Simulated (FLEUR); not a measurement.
# Collinear magnetic orders of Fe2B with FLEUR, part 3 of 3

A self-consistent run ends on one state, which hangs on the start. Several orders of Fe2B are started in FLEUR and their energies compared.

FLEUR MaX-R8.1; PBE; all-electron FLAPW, Dirac cores, scalar-relativistic bands.

So far, largest spin moment in the muffin-tin sphere (μB): step 2 (start 1: ferro ++++) 1.96; step 3 (start 2: antiferro +-+-) 1.55; step 4 (order 3, typed as antiferro ++--) 0.960.

The database entry behind the starting cell differs from later determinations by our own check (0.1 to 0.3 % short, probably kX units), so it need not match the best structure at ambient conditions.

### Step 6. Spin–orbit coupling, moments along [001]

Level of this step: PBE; all-electron FLAPW, Dirac cores, scalar-relativistic bands with spin-orbit coupling (FLEUR).

Spin–orbit coupling ties the spins to the lattice and lets orbital moments form.

A new self-consistent run of the start ferro ++++, with the moments along z.

inp.xml reads:

```
<?xml version="1.0" encoding="UTF-8" standalone="no"?>
<fleurInput fleurInputVersion="0.39">
   <comment>
      Fe2B
   </comment>
   <calculationSetup>
      <cutoffs Kmax="4.0" Gmax="12.0" GmaxXC="12.0" numbands="190"/>
      <scfLoop itmax="90" minDistance="0.00002" maxIterBroyd="15" imix="Anderson" alpha="0.05" precondParam="0.0" spinf="2.0" sdNocoIR="T"/>
      <coreElectrons ctail="T" frcor="F" kcrel="0" coretail_lmax="0"/>
      <xcFunctional name="pbe" relativisticCorrections="F"/>
      <magnetism jspins="2"/>
      <soc l_soc="T" theta="0.0" phi="0.0" spav="F"/>
      <expertModes spex="0" secvar="F"/>
      <geometryOptimization l_f="F" forcealpha="1.0" forcemix="BFGS" epsdisp="0.00001" epsforce="0.00001"/>
      <ldaU l_linMix="F" mixParam="0.05" spinf="1.0"/>
   </calculationSetup>
   <cell>
      <bzIntegration valenceElectrons="70.0" mode="hist" fermiSmearingEnergy="0.00367493">
         <kPointListSelection listName="default-1"/>
         <xi:include xmlns:xi="http://www.w3.org/2001/XInclude" href="kpts.xml"> </xi:include>
      </bzIntegration>
      <xi:include xmlns:xi="http://www.w3.org/2001/XInclude" href="sym.xml"> </xi:include>
      <bulkLattice scale="1.0">
         <bravaisMatrix>
            <row-1>   -4.8178567546676998     4.8178567546676998     4.0062193841519997</row-1>
            <row-2>    4.8178567546676998    -4.8178567546676998     4.0062193841519997</row-2>
            <row-3>    4.8178567546676998     4.8178567546676998    -4.0062193841519997</row-3>
         </bravaisMatrix>
      </bulkLattice>
   </cell>
   <atomSpecies>
      <species name="Iron (Fe) 2.801" element="Fe" atomicNumber="26">
         <mtSphere radius="2.05" gridPoints="677" logIncrement="0.018"/>
         <atomicCutoffs lmax="8" lnonsphr="6"/>
         <electronConfig flipSpins="F">
            <coreConfig>(1s1/2) (2s1/2) (2p1/2) (2p3/2)</coreConfig>
            <valenceConfig>(3s1/2) (3p1/2) (3p3/2) (4s1/2) (3d3/2) (3d5/2)</valenceConfig>
            <stateOccupation state="(3d3/2)" spinUp="1.4005" spinDown="0.9995"/>
            <stateOccupation state="(3d5/2)" spinUp="3.0" spinDown="0.6"/>
         </electronConfig>
         <energyParameters s="4" p="4" d="3" f="4"/>
         <lo type="SCLO" l="0" n="3" eDeriv="0"/>
         <lo type="SCLO" l="1" n="3" eDeriv="0"/>
      </species>
      <species name="Boron (B)" element="B" atomicNumber="5">
         <mtSphere radius="1.95" gridPoints="645" logIncrement="0.016"/>
         <atomicCutoffs lmax="8" lnonsphr="6"/>
         <electronConfig flipSpins="F">
            <coreConfig>(1s1/2)</coreConfig>
            <valenceConfig>(2s1/2) (2p1/2) (2p3/2)</valenceConfig>
            <stateOccupation state="(2p1/2)" spinUp="0.166667" spinDown="0.166667"/>
            <stateOccupation state="(2p3/2)" spinUp="0.333333" spinDown="0.333333"/>
         </electronConfig>
         <energyParameters s="2" p="2" d="3" f="4"/>
      </species>
   </atomSpecies>
   <atomGroups>
      <atomGroup species="Iron (Fe) 2.801">
         <relPos label="                   1">.1670000000 -.3330000000 -.1660000000</relPos>
         <relPos label="                   2">.3330000000 .1670000000 1.000/2.000</relPos>
         <relPos label="                   3">-.1670000000 .3330000000 .1660000000</relPos>
         <relPos label="                   4">-.3330000000 -.1670000000 1.000/2.000</relPos>
         <force calculate="T" relaxXYZ="TTT"/>
      </atomGroup>
      <atomGroup species="Boron (B)">
         <relPos label="                   5">-1.000/4.000 -1.000/4.000 .0000000000</relPos>
         <relPos label="                   6">1.000/4.000 1.000/4.000 .0000000000</relPos>
         <force calculate="T" relaxXYZ="TTT"/>
      </atomGroup>
   </atomGroups>
   <output dos="F" band="F" slice="F">
      <bandDOS minEnergy="-.5*Htr" maxEnergy="0.5*Htr" sigma="0.015" storeEVData="T"/>
      <plotting iplot="0" polar="F">
         <plot TwoD="T" vec1="  1.0  0.0  0.0" vec2="  0.0  1.0  0.0" vec3="  0.0  0.0  1.0" zero="  0.0  0.0  0.0" file="plot"/>
      </plotting>
      <moessbauerParams electricFieldGradient="F" isomerShift="F" coreHyperfine="F" valenceHyperfine="F"/>
   </output>
</fleurInput>
```

crystal.txt reads:

```
Fe2B
&input film=F cartesian=F /
-2.54950000000  2.54950000000  2.12000000000
2.54950000000  -2.54950000000  2.12000000000
2.54950000000  2.54950000000  -2.12000000000
1.8897261246
1.0 1.0 1.0

6
26 0.16700000000  0.66700000000  0.83400000000 : 2.801
26 0.33300000000  0.16700000000  0.50000000000 : 2.801
26 0.83300000000  0.33300000000  0.16600000000 : 2.801
26 0.66700000000  0.83300000000  0.50000000000 : 2.801
5 0.75000000000  0.75000000000  0.00000000000
5 0.25000000000  0.25000000000  0.00000000000

&soc 0.0000000 0.0000000 /
&kpt div1=12 div2=12 div3=12 gamma=T /
```

Run with:

```sh
$ OMP_NUM_THREADS=1 inpgen -f crystal.txt > inpgen.log  # inp.xml is then edited as shown
$ OMP_NUM_THREADS=1 mpirun -n 4 fleur_MPI > fleur.log
```

Output:

```text
[banner, memory and clock lines left out]
Welcome to FLEUR        (www.flapw.de)
      MaX-Release 8.1          (www.max-centre.eu)

 ========== k-point set info ==========
 Selected k-point list: default-1
 k-point list type: mesh
 0 x 0 x 0
 Number of k points: 244

 [... set-up left out ...]
 Iteration:     1   Distance:      19.25399990 me/bohr^3
Nuclear radius smaller than smallest radial mesh point for atom type 2 -- skipping its core isomer shift
 Iteration:     2   Distance:      15.11750043 me/bohr^3
Nuclear radius smaller than smallest radial mesh point for atom type 2 -- skipping its core isomer shift
 Iteration:     3   Distance:       9.16849059 me/bohr^3
Nuclear radius smaller than smallest radial mesh point for atom type 2 -- skipping its core isomer shift
 Iteration:     4   Distance:       9.23505829 me/bohr^3
Nuclear radius smaller than smallest radial mesh point for atom type 2 -- skipping its core isomer shift
 Iteration:     5   Distance:       4.01450264 me/bohr^3
Nuclear radius smaller than smallest radial mesh point for atom type 2 -- skipping its core isomer shift
 Iteration:     6   Distance:       3.37377896 me/bohr^3
Nuclear radius smaller than smallest radial mesh point for atom type 2 -- skipping its core isomer shift
 Iteration:     7   Distance:       2.10618865 me/bohr^3
Nuclear radius smaller than smallest radial mesh point for atom type 2 -- skipping its core isomer shift
 Iteration:     8   Distance:       1.55562328 me/bohr^3
Nuclear radius smaller than smallest radial mesh point for atom type 2 -- skipping its core isomer shift
 Iteration:     9   Distance:       1.40323168 me/bohr^3
Nuclear radius smaller than smallest radial mesh point for atom type 2 -- skipping its core isomer shift
 Iteration:    10   Distance:       0.70148042 me/bohr^3
Nuclear radius smaller than smallest radial mesh point for atom type 2 -- skipping its core isomer shift
 Iteration:    11   Distance:       0.52342794 me/bohr^3
Nuclear radius smaller than smallest radial mesh point for atom type 2 -- skipping its core isomer shift
 Iteration:    12   Distance:       0.11733990 me/bohr^3
Nuclear radius smaller than smallest radial mesh point for atom type 2 -- skipping its core isomer shift
 Iteration:    13   Distance:       0.10484770 me/bohr^3
Nuclear radius smaller than smallest radial mesh point for atom type 2 -- skipping its core isomer shift
 Iteration:    14   Distance:       0.02844932 me/bohr^3
Nuclear radius smaller than smallest radial mesh point for atom type 2 -- skipping its core isomer shift
[... lines left out ...]
Nuclear radius smaller than smallest radial mesh point for atom type 2 -- skipping its core isomer shift
 Iteration:    19   Distance:       0.00180523 me/bohr^3
Nuclear radius smaller than smallest radial mesh point for atom type 2 -- skipping its core isomer shift
 Iteration:    20   Distance:       0.00091141 me/bohr^3
Nuclear radius smaller than smallest radial mesh point for atom type 2 -- skipping its core isomer shift
 Iteration:    21   Distance:       0.00084681 me/bohr^3
Nuclear radius smaller than smallest radial mesh point for atom type 2 -- skipping its core isomer shift
 Iteration:    22   Distance:       0.00023145 me/bohr^3
Nuclear radius smaller than smallest radial mesh point for atom type 2 -- skipping its core isomer shift
 Iteration:    23   Distance:       0.00004584 me/bohr^3
Nuclear radius smaller than smallest radial mesh point for atom type 2 -- skipping its core isomer shift
 Iteration:    24   Distance:       0.00003581 me/bohr^3
Nuclear radius smaller than smallest radial mesh point for atom type 2 -- skipping its core isomer shift
 Iteration:    25   Distance:       0.00001424 me/bohr^3

 ********************************************************************
 Run finished successfully
 Stop message:
   all done
 ********************************************************************

--- out.xml (last complete iteration) ---
<iteration numberForCurrentRun="   25" overallNumber="   25">
         [... left out ...]
         <bandgap value="0.0000000000" units="eV"/>
         <sumValenceSingleParticleEnergies value="-46.7818641583" units="Htr"/>
         <FermiEnergy value="0.4340894535" units="Htr"/>
         [... left out ...]
         <magneticMomentsInMTSpheres units="muBohr">
            <globalMagMoment atomType="1" vec="0.00000   0.00000   1.96242"/>
            <globalMagMoment atomType="2" vec="0.00000   0.00000  -0.13434"/>
         </magneticMomentsInMTSpheres>
         <orbitalMomentsInMTSpheres units="muBohr">
            <globalMagMoment atomType="1" vec="0.00000   0.00000   0.04238"/>
            <globalMagMoment atomType="2" vec="0.00000   0.00000  -0.00011"/>
         </orbitalMomentsInMTSpheres>
         [... left out ...]
         <totalEnergy value="    -5140.9745099750" units="Htr">
            <sumOfEigenvalues value="    -2957.3257422981">
               <coreElectrons value="-2910.5438781398"/>
               <valenceElectrons value="-46.7818641583"/>
            </sumOfEigenvalues>
         [... left out ...]
            <freeEnergy value="-5140.9800821382"/>
            <extrapolationTo0K value="-5140.9772960566"/>
         </totalEnergy>
         <densityConvergence units="me/bohr^3">
            <chargeDensity spin="1" distance="0.0000061068"/>
            <chargeDensity spin="2" distance="0.0000107544"/>
            <overallChargeDensity distance="0.0000101550"/>
            <spinDensity distance="0.0000142400"/>
         </densityConvergence>
      </iteration>
```

It took 34 min on 4 MPI ranks of Intel Xeon 6975P-C (Granite Rapids), shared host; peak memory 1.7 GiB; 2.3 h of CPU time.

Spin moment in the muffin-tin sphere by atom:

```csv
atom,spin moment in the muffin-tin sphere (μB)
Fe1,1.96
Fe2,1.96
Fe3,1.96
Fe4,1.96
B5,-0.13
B6,-0.13
```

This step gave:

- free energy: -139893.1947 eV
- program's band gap on this mesh (in a metal only a level spacing): 0 eV
- magnetization: 7.477 μB
- final state: ferromagnetic, with opposed induced moments
- orbital moment along the spin: 0.04238 μB

Orbital moment in the sphere, along the spin axis by atom:

```csv
atom,"orbital moment in the sphere, along the spin axis (μB)"
Fe1,0.0424
Fe2,0.0424
Fe3,0.0424
Fe4,0.0424
B5,-0.0001
B6,-0.0001
```

### Step 7. Outcome

* lowest state found: ferromagnetic (typed ferro ++++)
* largest site spin moment: 1.96 μB
* next finished state: antiferromagnetic, 149 meV a seeded atom higher
* orbital moment on the atom of largest spin, along its spin (spin–orbit run): 0.0424 μB

What this shows: The lowest state found is ferromagnetic, reached from the start ferro ++++, with moments up to 1.96 μB. The next finished state costs 149 meV a seeded atom. On the atom of largest spin the orbital moment is almost quenched. Only 3 starts were tried; other patterns of signs, canted and longer-period orders were not. With 4 seeded atoms in the first cell, sign patterns within that cell may remain untried. Computed site moments are spin alone, inside the muffin-tin sphere; measured ones also hold the orbital part and what lies outside the sphere, and fluctuations can lower them.

Computed beside measured:

| quantity | measured | PBE |
| --- | --- | --- |
| moment (Fe) (μB) | 1.9 | 1.96 (+3.4 %) |

Measured values from arxiv:2104.13724 (2021).

**Verdict.** The moment is off by +3.4 %. No cell relaxation is part of this session.

[Logs and program files are shortened in this print: banners, set-up blocks, solver, clock and traceback lines can be left out without a mark of their own.]

[Logs are printed without paths, hosts, clocks, repeated set-up lines and the standing remarks that a program may print on its own settings, such as how far it seeks lower states.]

[Hosts, paths, dates, database ids (printed as entryN), source tags and the programs' standing remarks are cut or masked in the printed files.]

[Where a cell is said to come from a database of computed structures, the database is the Materials Project.]
